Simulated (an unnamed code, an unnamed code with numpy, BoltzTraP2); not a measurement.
## How the level of theory moves the band edges of NaCl

Aim: how much do the gap and the masses of NaCl depend on the level of theory, and what does each level cost?

Program: the unnamed code. Level of theory: DFT PBE, scalar-relativistic, plane waves, PAW, in the first sound run; inputs show where later runs differ. Results are calculated unless marked as measured.

Most raw output is cut from this account.

The database entry behind the starting cell differs from later determinations by our own check (an axis about 0.4 % short against later determinations), so it need not match the best structure at ambient conditions.

## (1) The structure

It takes space group Fm-3m (No. 225, cubic). The conventional cell has a = 5.620 Å, b = 5.620 Å, c = 5.620 Å, α = 90.00°, β = 90.00°, γ = 90.00°. Na has 6 Cl at 2.81 Å nearest. Nearest to Cl lie 6 Na at 2.81 Å. Farther neighbours and most contacts between anions are not listed.

## (2) Run at the given cell

The cell keeps its given size, so that the results do not carry the functional's error in volume. Symmetry or small forces leave the ions in place.

The input, input.yaml:

```yaml
crystal:
  lattice:
    - [0.0, 2.81, 2.81]
    - [2.81, 0.0, 2.81]
    - [2.81, 2.81, 0.0]
  atoms:
    - { symbol: Na, position: [0.0, 0.0, 0.0] }
    - { symbol: Cl, position: [0.5, 0.5, 0.5] }
kpoints:
  mp_grid: { grid: [8, 8, 8] }
hamiltonian:
  xc: pbe
scf:
  occupations: { method: gaussian, width: 0.02 }
output:
  forces: true
  stress: true
  eigenvalues: true
  populations: true
```

Run with:

```console
$ dft run input.yaml --threads 4 --pin off --max-ram 9216MiB --backend cpu --events-out ev --progress --plain --runs-dir out
```

Elapsed: 0.45 s, on 4 threads of Arm Neoverse V2, shared host; peak memory 0.29 GiB; 1.3 s of CPU time.

This step gave:

```
free energy                         : -2569.5493 eV
pressure                            : 1.044 GPa
energy per atom                     : -1284.7746 eV
volume per atom                     : 22.19 Å³
VBM k                               : 0, 0, 0
CBM k                               : 0, 0, 0
gap on the ground-state mesh        : 5.149 eV
direct gap on the ground-state mesh : 5.149 eV
```

At this level the gap is 5.15 eV on the k-mesh of the self-consistent run, which can miss the band edges.

## (3) Effective masses

Central differences along 13 directions give the curvature at each extremum. Two step lengths are used, which the caption names.

input.yaml, the sections that differ from step 2:

```yaml
scf:
  occupations: { method: gaussian, width: 0.01 }
  n_extra_bands: 8
output:
  eigenvalues: true
  eigenstates:
    kpoints:
      - [0.0, 0.0, 0.0]
      - [0.0, 0.003577803, 0.003577803]
      - [0.003577803, 0.0, 0.003577803]
      - [0.003577803, 0.003577803, 0.0]
      - [0.002529889, 0.002529889, 0.005059778]
      - [-0.002529889, 0.002529889, 0.0]
      - [0.002529889, 0.005059778, 0.002529889]
      - [-0.002529889, 0.0, 0.002529889]
      [... 98 more points cut here ...]
checkpoint:
  read: start.run
  write: ck
  compress: false
  write_wavefunctions: false
  write_every: 100000
# crystal, kpoints, hamiltonian: as in step 2
```

It took 0.93 s on 4 threads; peak memory 0.27 GiB; 3.1 s of CPU time.

Numbers from this step:

| Quantity | Value |
| --- | --- |
| gap | 5.149 eV |
| least direct gap at the extrema | 5.149 eV |

Principal masses from central differences at 0.008 and 0.03 1/Å; none where several bands meet, where no mass tensor could be fitted or where the gap at the point is too small for a parabola. Band extrema:

```
      band  point  k1  k2  k3  valleys in the zone  degeneracy  E - E_VBM (eV)  direct gap there (eV)  m1 (m_e)  m2 (m_e)  m3 (m_e)  DOS mass of one valley (m_e)  conductivity mass (m_e)  non-parabolicity (1/eV)
conduction      Γ   0   0   0                    1           1           5.149                  5.149     0.398     0.398     0.398                         0.398                    0.398                        -
   valence      Γ   0   0   0                    1           3               0                  5.149         -         -         -                             -                        -                        -
```

The refined gap is 5.149 eV, within a few meV of the value on the ground-state mesh. The valence top is threefold here, which spin–orbit coupling would split.

## (4) Self-consistent run, LDA

This step: DFT LDA, scalar-relativistic, plane waves, PAW (unnamed code).

input.yaml, the sections that differ from step 3:

```yaml
hamiltonian:
  xc: lda
scf:
  occupations: { method: gaussian, width: 0.01 }
output:
  forces: true
  stress: true
  eigenvalues: true
  populations: true
# crystal, kpoints: as in step 3
# checkpoint: removed
```

Run time: 0.44 s. Hardware: 4 threads; peak memory 0.28 GiB; 1.2 s of CPU time.

Numbers from this step:

- free energy: -2514.3049 eV
- pressure: -2.215 GPa
- energy per atom: -1257.1525 eV
- gap on the ground-state mesh: 4.732 eV
- direct gap on the ground-state mesh: 4.732 eV

Against step 2 (now LDA and smearing width 0.01 eV), the gap on the ground-state mesh goes from 5.15 to 4.73 eV.

## (5) Curvature at the band edges, LDA

The geometry of step 3 again, with the functional changed.

input.yaml, the sections that differ from step 4:

```yaml
scf:
  occupations: { method: gaussian, width: 0.01 }
  n_extra_bands: 8
output:
  eigenvalues: true
  eigenstates:
    kpoints:
      - [0.0, 0.0, 0.0]
      - [0.0, 0.003577803, 0.003577803]
      - [0.003577803, 0.0, 0.003577803]
      - [0.003577803, 0.003577803, 0.0]
      - [0.002529889, 0.002529889, 0.005059778]
      - [-0.002529889, 0.002529889, 0.0]
      - [0.002529889, 0.005059778, 0.002529889]
      - [-0.002529889, 0.0, 0.002529889]
      [... 98 more points cut here ...]
checkpoint:
  read: start.run
  write: ck
  compress: false
  write_wavefunctions: false
  write_every: 100000
# crystal, kpoints, hamiltonian: as in step 4
```

Total energies of two functionals don't compare.

Wall time 0.91 s (4 threads); peak memory 0.27 GiB; 3 s of CPU time.

Numbers from this step:

- gap: 4.732 eV
- least direct gap at the extrema: 4.732 eV

Principal masses from central differences at 0.008 and 0.03 1/Å; none where several bands meet, where no mass tensor could be fitted or where the gap at the point is too small for a parabola. Band extrema:

```
      band  point  k1  k2  k3  valleys in the zone  degeneracy  E - E_VBM (eV)  direct gap there (eV)  m1 (m_e)  m2 (m_e)  m3 (m_e)  DOS mass of one valley (m_e)  conductivity mass (m_e)  non-parabolicity (1/eV)
conduction      Γ   0   0   0                    1           1           4.732                  4.732     0.378     0.378     0.378                         0.378                    0.378                        -
   valence      Γ   0   0   0                    1           3               0                  4.732         -         -         -                             -                        -                        -
```

The gap goes from 5.15 eV at the first level to 4.73 eV.

## (6) Ground state, PBEsol

The same cell under PBEsol, so that only the level of theory changes.

This step: DFT PBEsol, scalar-relativistic, plane waves, PAW (unnamed code).

input.yaml, the sections that differ from step 5:

```yaml
hamiltonian:
  xc: pbesol
scf:
  occupations: { method: gaussian, width: 0.01 }
output:
  forces: true
  stress: true
  eigenvalues: true
  populations: true
# crystal, kpoints: as in step 5
# checkpoint: removed
```

Wall time 0.47 s (4 threads); peak memory 0.28 GiB; 1.3 s of CPU time.

Numbers from this step:

| Property | Result |
| --- | --- |
| free energy | -2540.2863 eV |
| pressure | -0.2422 GPa |
| energy per atom | -1270.1432 eV |
| gap on the ground-state mesh | 4.975 eV |
| direct gap on the ground-state mesh | 4.975 eV |

Against step 4 (now PBEsol), the gap on the ground-state mesh goes from 4.73 to 4.97 eV and the pressure goes from -2.21 GPa to -0.242 GPa.

## (7) Curvature at the band edges, PBEsol

Against step 5, at the same geometry, the functional changes.

input.yaml, the sections that differ from step 6:

```yaml
scf:
  occupations: { method: gaussian, width: 0.01 }
  n_extra_bands: 8
output:
  eigenvalues: true
  eigenstates:
    kpoints:
      - [0.0, 0.0, 0.0]
      - [0.0, 0.003577803, 0.003577803]
      - [0.003577803, 0.0, 0.003577803]
      - [0.003577803, 0.003577803, 0.0]
      - [0.002529889, 0.002529889, 0.005059778]
      - [-0.002529889, 0.002529889, 0.0]
      - [0.002529889, 0.005059778, 0.002529889]
      - [-0.002529889, 0.0, 0.002529889]
      [... 98 more points cut here ...]
checkpoint:
  read: start.run
  write: ck
  compress: false
  write_wavefunctions: false
  write_every: 100000
# crystal, kpoints, hamiltonian: as in step 6
```

Elapsed: 0.93 s, on 4 threads; peak memory 0.28 GiB.

Numbers from this step:

* gap: 4.975 eV
* least direct gap at the extrema: 4.975 eV

Principal masses from central differences at 0.008 and 0.03 1/Å; none where several bands meet, where no mass tensor could be fitted or where the gap at the point is too small for a parabola. Band extrema:

```csv
band,point,k1,k2,k3,valleys in the zone,degeneracy,E - E_VBM (eV),direct gap there (eV),m1 (m_e),m2 (m_e),m3 (m_e),DOS mass of one valley (m_e),conductivity mass (m_e),non-parabolicity (1/eV)
conduction,Γ,0,0,0,1,1,4.975,4.975,0.389,0.389,0.389,0.389,0.389,-
valence,Γ,0,0,0,1,3,0,4.975,-,-,-,-,-,-
```

The gap goes from 5.15 eV at the first level to 4.97 eV.

## (8) Ground state, r2SCAN

The same cell under r2SCAN, with the cutoff that its files recommend.

This step: DFT r2SCAN, scalar-relativistic, plane waves, PAW (unnamed code).

input.yaml, the sections that differ from step 7:

```yaml
hamiltonian:
  xc: r2scan
scf:
  occupations: { method: gaussian, width: 0.01 }
output:
  forces: true
  stress: true
  eigenvalues: true
  populations: true
# crystal, kpoints: as in step 7
# checkpoint: removed
```

The job ended after 0.91 s (4 threads; peak memory 0.41 GiB; 3 s of CPU time).

Numbers from this step:

```yaml
free_energy: -2576.3274 eV
pressure: -0.1746 GPa
energy_per_atom: -1288.1637 eV
gap_on_the_ground_state_mesh: 5.942 eV
direct_gap_on_the_ground_state_mesh: 5.942 eV
```

Against step 6 (now r2SCAN and cutoff 500 eV), the gap on the ground-state mesh goes from 4.97 to 5.94 eV and the pressure goes from -0.242 GPa to -0.175 GPa. The first move goes the expected way: in the generalised Kohn-Sham scheme the meta-GGA's τ-dependent potential widens gaps.

## (9) Curvature at the band edges, r2SCAN

The geometry of step 7 again, with the functional and the cutoff changed.

input.yaml, the sections that differ from step 8:

```yaml
scf:
  occupations: { method: gaussian, width: 0.01 }
  n_extra_bands: 8
output:
  eigenvalues: true
  eigenstates:
    kpoints:
      - [0.0, 0.0, 0.0]
      - [0.0, 0.003577803, 0.003577803]
      - [0.003577803, 0.0, 0.003577803]
      - [0.003577803, 0.003577803, 0.0]
      - [0.002529889, 0.002529889, 0.005059778]
      - [-0.002529889, 0.002529889, 0.0]
      - [0.002529889, 0.005059778, 0.002529889]
      - [-0.002529889, 0.0, 0.002529889]
      [... 98 more points cut here ...]
checkpoint:
  read: start.run
  write: ck
  compress: false
  write_wavefunctions: false
  write_every: 100000
# crystal, kpoints, hamiltonian: as in step 8
```

The cutoff isn't typed and follows the default for these files.

Elapsed: 1.7 s, on 4 threads; peak memory 0.37 GiB.

This step gave:

```yaml
gap: 5.942 eV
least_direct_gap_at_the_extrema: 5.942 eV
```

Principal masses from central differences at 0.008 and 0.03 1/Å; none where several bands meet, where no mass tensor could be fitted or where the gap at the point is too small for a parabola. Band extrema:

```
      band  point  k1  k2  k3  valleys in the zone  degeneracy  E - E_VBM (eV)  direct gap there (eV)  m1 (m_e)  m2 (m_e)  m3 (m_e)  DOS mass of one valley (m_e)  conductivity mass (m_e)  non-parabolicity (1/eV)
conduction      Γ   0   0   0                    1           1           5.942                  5.942     0.404     0.404     0.404                         0.404                    0.404                        -
   valence      Γ   0   0   0                    1           3               0                  5.942         -         -         -                             -                        -                        -
```

The gap goes from 5.15 eV at the first level to 5.94 eV.

## (10) Self-consistent run, PBE with spin–orbit coupling

This step: DFT PBE, spin-orbit coupling, plane waves, PAW (unnamed code).

input.yaml, the sections that differ from step 9:

```yaml
hamiltonian:
  xc: pbe
  pseudopotentials: { kind: paw_fr }
scf:
  occupations: { method: gaussian, width: 0.01 }
output:
  forces: true
  stress: true
  eigenvalues: true
  populations: true
magnetization:
  noncollinear: true
  spin_orbit: true
# crystal, kpoints: as in step 9
# checkpoint: removed
```

It took 1.7 s on 4 threads; peak memory 0.42 GiB; 6.1 s of CPU time.

Numbers from this step:

```
free energy                         : -2569.5813 eV
pressure                            : 1.044 GPa
energy per atom                     : -1284.7907 eV
gap on the ground-state mesh        : 5.106 eV
direct gap on the ground-state mesh : 5.106 eV
```

For the gap on the ground-state mesh, step 4 gave 4.73 eV; this run, with PBE spin-orbit, gives 5.11 eV.

## (11) Effective masses, PBE with spin–orbit coupling

input.yaml, the sections that differ from step 10:

```yaml
scf:
  occupations: { method: gaussian, width: 0.01 }
  n_extra_bands: 16
output:
  eigenvalues: true
  eigenstates:
    kpoints:
      - [0.0, 0.0, 0.0]
      - [0.0, 0.003577803, 0.003577803]
      - [0.003577803, 0.0, 0.003577803]
      - [0.003577803, 0.003577803, 0.0]
      - [0.002529889, 0.002529889, 0.005059778]
      - [-0.002529889, 0.002529889, 0.0]
      - [0.002529889, 0.005059778, 0.002529889]
      - [-0.002529889, 0.0, 0.002529889]
      [... 98 more points cut here ...]
checkpoint:
  read: start.run
  write: ck
  compress: false
  write_wavefunctions: false
  write_every: 100000
# crystal, kpoints, hamiltonian, magnetization: as in step 10
```

Run time: 7.5 s. Hardware: 4 threads; peak memory 0.41 GiB; 29 s of CPU time.

Numbers from this step:

* energy per atom: -1284.7906 eV
* gap: 5.106 eV
* valence splittings: 0.1281 eV below the top, at the valence-band maximum
* split-off energy at Γ: 0.1281 eV
* least direct gap at the extrema: 5.106 eV

Principal masses from central differences at 0.008 and 0.03 1/Å; none where several bands meet, where no mass tensor could be fitted or where the gap at the point is too small for a parabola. Band extrema:

```csv
band,point,k1,k2,k3,valleys in the zone,degeneracy,E - E_VBM (eV),direct gap there (eV),m1 (m_e),m2 (m_e),m3 (m_e),DOS mass of one valley (m_e),conductivity mass (m_e),non-parabolicity (1/eV)
conduction,Γ,0,0,0,1,2,5.106,5.106,0.398,0.398,0.398,0.398,0.398,-
valence,Γ,0,0,0,1,4,0,5.106,-,-,-,-,-,-
```

The gap goes from 5.15 eV at the first level to 5.11 eV, with spin–orbit coupling as the only change.

## (12) Ground state, r2SCAN with spin–orbit coupling

The same cell under r2SCAN with spin–orbit coupling, with the cutoff that its files recommend.

This step: DFT r2SCAN, spin-orbit coupling, plane waves, PAW (unnamed code).

input.yaml, the sections that differ from step 11:

```yaml
hamiltonian:
  xc: r2scan
  pseudopotentials: { kind: paw_fr }
scf:
  occupations: { method: gaussian, width: 0.01 }
output:
  forces: true
  stress: true
  eigenvalues: true
  populations: true
# crystal, kpoints, magnetization: as in step 11
# checkpoint: removed
```

The job ended after 3.9 s (4 threads; peak memory 0.55 GiB).

This step gave:

```
free energy                         : -2575.9043 eV
pressure                            : -0.1740 GPa
energy per atom                     : -1287.9521 eV
gap on the ground-state mesh        : 5.901 eV
direct gap on the ground-state mesh : 5.901 eV
```

Against step 10 (now r2SCAN spin-orbit and cutoff 500 eV), the gap on the ground-state mesh goes from 5.11 to 5.90 eV. The first move goes the expected way: in the generalised Kohn-Sham scheme the meta-GGA's τ-dependent potential widens gaps.

## (13) Effective masses, r2SCAN with spin–orbit coupling

Against step 11, at the same geometry, the functional and the cutoff change.

input.yaml, the sections that differ from step 12:

```yaml
scf:
  occupations: { method: gaussian, width: 0.01 }
  n_extra_bands: 16
output:
  eigenvalues: true
  eigenstates:
    kpoints:
      - [0.0, 0.0, 0.0]
      - [0.0, 0.003577803, 0.003577803]
      - [0.003577803, 0.0, 0.003577803]
      - [0.003577803, 0.003577803, 0.0]
      - [0.002529889, 0.002529889, 0.005059778]
      - [-0.002529889, 0.002529889, 0.0]
      - [0.002529889, 0.005059778, 0.002529889]
      - [-0.002529889, 0.0, 0.002529889]
      [... 98 more points cut here ...]
checkpoint:
  read: start.run
  write: ck
  compress: false
  write_wavefunctions: false
  write_every: 100000
# crystal, kpoints, hamiltonian, magnetization: as in step 12
```

The job ended after 12 s (4 threads; peak memory 0.54 GiB).

Numbers from this step:

```yaml
gap: 5.901 eV
valence_splittings: 0.1251 eV below the top, at the valence-band maximum
split_off_energy_at_gamma: 0.1251 eV
least_direct_gap_at_the_extrema: 5.901 eV
```

Principal masses from central differences at 0.008 and 0.03 1/Å; none where several bands meet, where no mass tensor could be fitted or where the gap at the point is too small for a parabola. Band extrema:

```csv
band,point,k1,k2,k3,valleys in the zone,degeneracy,E - E_VBM (eV),direct gap there (eV),m1 (m_e),m2 (m_e),m3 (m_e),DOS mass of one valley (m_e),conductivity mass (m_e),non-parabolicity (1/eV)
conduction,Γ,0,0,0,1,2,5.901,5.901,0.404,0.404,0.404,0.404,0.404,-
valence,Γ,0,0,0,1,4,0,5.901,-,-,-,-,-,-
```

The gap goes from 5.15 eV at the first level to 5.90 eV.

## (14) The levels side by side

This step: a comparison of the levels above (unnamed code with numpy post-processing).

Conductivity masses. Electrons: from the curvature at the edge. Holes: thermal values at 300 K, over all valleys and branches. CPU times add up the ground-state, band and mass runs of each level on shared hosts; where the first level's ground state is a relaxation, they do not compare like with like.

| level | gap (eV) | VBM | CBM | electron conductivity mass (mₑ) | hole conductivity mass (mₑ) | CPU (s) |
| --- | --- | --- | --- | --- | --- | --- |
| PBE, PAW | 5.149 | Γ | Γ | 0.398 | 3.11 | 10 |
| LDA, PAW | 4.732 | Γ | Γ | 0.378 | 2.94 | 9 |
| PBEsol, PAW | 4.975 | Γ | Γ | 0.389 | 3.02 | 9 |
| r2SCAN, PAW | 5.942 | Γ | Γ | 0.404 | 3.05 | 17 |
| PBE, spin-orbit coupling, PAW | 5.106 | Γ | Γ | 0.398 | 3.51 | 79 |
| r2SCAN, spin-orbit coupling, PAW | 5.901 | Γ | Γ | 0.404 | 3.42 | 136 |

## (15) Results

```
PBE, PAW                         : gap 5.15 eV, Γ to Γ, electron conductivity mass 0.398 mₑ
LDA, PAW                         : gap 4.73 eV, Γ to Γ, electron conductivity mass 0.378 mₑ
PBEsol, PAW                      : gap 4.97 eV, Γ to Γ, electron conductivity mass 0.389 mₑ
r2SCAN, PAW                      : gap 5.94 eV, Γ to Γ, electron conductivity mass 0.404 mₑ
PBE, spin-orbit coupling, PAW    : gap 5.11 eV, Γ to Γ, electron conductivity mass 0.398 mₑ
r2SCAN, spin-orbit coupling, PAW : gap 5.90 eV, Γ to Γ, electron conductivity mass 0.404 mₑ
```

In words: The electron mass moves less than the gap (0.38 to 0.40 mₑ), so the choice among these levels matters little for it. At the common cell the levels leave pressures from -2.2 to 1.0 GPa; each relaxed on its own would give another gap. Spin–orbit coupling changes the gap by -0.04 eV. Every level here is semilocal, and such functionals tend to give gaps that are too small, so their spread is no measure of the error. All levels share one cell, so the differences come from the level of theory, with the cutoffs and files that go with it.

[Launcher and loader lines and one remark on files are left out of these logs.]

[Logs are printed without paths, hosts, clocks, repeated set-up lines and the standing remarks that a program may print on its own settings, such as how far it seeks lower states.]

[Hosts, paths, dates, database ids (printed as entryN), source tags and the programs' standing remarks are cut or masked in the printed files.]
